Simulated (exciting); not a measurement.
Consider BeF2, space group P6_222.

```cif
data_structure
_symmetry_space_group_name_H-M 'P 1'
_symmetry_Int_Tables_number 1
_cell_length_a 4.9000
_cell_length_b 4.9000
_cell_length_c 5.3800
_cell_angle_alpha 90.000
_cell_angle_beta 90.000
_cell_angle_gamma 120.000
_cell_volume 111.87
loop_
_atom_site_label
_atom_site_type_symbol
_atom_site_fract_x
_atom_site_fract_y
_atom_site_fract_z
_atom_site_occupancy
F1 F 0.42200 0.21100 0.16667 1
F2 F 0.21100 0.78900 0.83333 1
F3 F 0.78900 0.57800 0.50000 1
F4 F 0.57800 0.78900 0.16667 1
F5 F 0.78900 0.21100 0.83333 1
F6 F 0.21100 0.42200 0.50000 1
Be7 Be 0.00000 0.50000 0.66667 1
Be8 Be 0.50000 0.50000 0.33333 1
Be9 Be 0.50000 0.00000 0.00000 1
```

Absorber: atom 1, with 2 Be at 1.55 Å (bent, 155°, site symmetry 2). Method: exciting, all-electron LAPW+lo, LDA, exchange and screened direct term (singlet BSE), 3×3×3 shifted k points, 38 conduction bands, |G+q| up to 3 bohr⁻¹, full RPA screening with nempty = 70, Lorentzian half width 0.45 eV.

What does the F K spectrum look like, and is there a bound core exciton?

Bound core exciton? Yes on this mesh: the first bright state (over 5 % of the brightest) lies at -1.19 eV from the Kohn–Sham onset and at -1.54 eV from the lowest bare transition of its own mesh; weaker or dark states reach down to -2.59 eV. Maxima (height): -1.1 eV (1.00), 2.1 eV (0.92), 8.4 eV (0.21), 11.6 eV (0.17) and 15.4 eV (0.16).

Energy from the Kohn–Sham onset, core level to the lowest empty state found on the meshes used; Im ε in relative units:

```
E (eV)  Im ε
  -5.5  0.02
  -5.0  0.03
  -4.5  0.03
  -4.0  0.04
  -3.5  0.06
  -3.0  0.09
  -2.5  0.14
  -2.0  0.24
  -1.5  0.58
  -1.0  1.00
  -0.5  0.80
   0.0  0.71
   0.5  0.63
   1.0  0.67
   1.5  0.79
   2.0  0.92
   2.5  0.88
   3.0  0.80
   3.5  0.71
   4.0  0.57
   4.5  0.45
   5.0  0.39
   5.5  0.34
   6.0  0.28
   6.5  0.24
   7.0  0.21
   7.5  0.20
   8.0  0.21
   8.5  0.21
   9.0  0.20
   9.5  0.19
  10.0  0.16
  10.5  0.13
  11.0  0.15
  11.5  0.17
  12.0  0.17
  12.5  0.17
  13.0  0.15
  13.5  0.14
  14.0  0.14
  14.5  0.15
  15.0  0.15
  15.5  0.16
  16.0  0.13
  16.5  0.10
  17.0  0.10
  17.5  0.11
  18.0  0.11
  18.5  0.09
```

Binding energies aren't converged on 27 k points, and fine structure above the first lines is partly noise of the mesh. Exchange and the short-range direct term aren't converged in the kernel cutoff. The zero comes from the unshifted 3×3×3 ground-state mesh; it is exact only where the band minimum lies on that mesh. The Kohn–Sham onset, 655 eV, is no photon energy: the scale needs a rigid shift. No quasiparticle correction widens the gap or stretches the bands. Vibrations and energy-dependent lifetimes are left out. The structure is a published determination, not relaxed.

Wall times of the underlying runs (exciting, LDA, LAPW, BeF2, 9 atoms, k-mesh 3×3×3), all on 2 MPI ranks of Arm Neoverse V2, shared host:

| run | empty bands | wall time |
| --- | --- | --- |
| SCF | – | 2.2 min |
| core-level BSE | 38 | 22 min |

Each time is that of one step. Some steps read the files of earlier runs, which need not all be listed here.

[Banner, clock and machine lines of the logs are left out without a mark of their own.]

[Logs are printed without paths, hosts, clocks, repeated set-up lines and the standing remarks that a program may print on its own settings, such as how far it seeks lower states.]

[Hosts, paths, dates, database ids (printed as entryN), source tags and the programs' standing remarks are cut or masked in the printed files.]
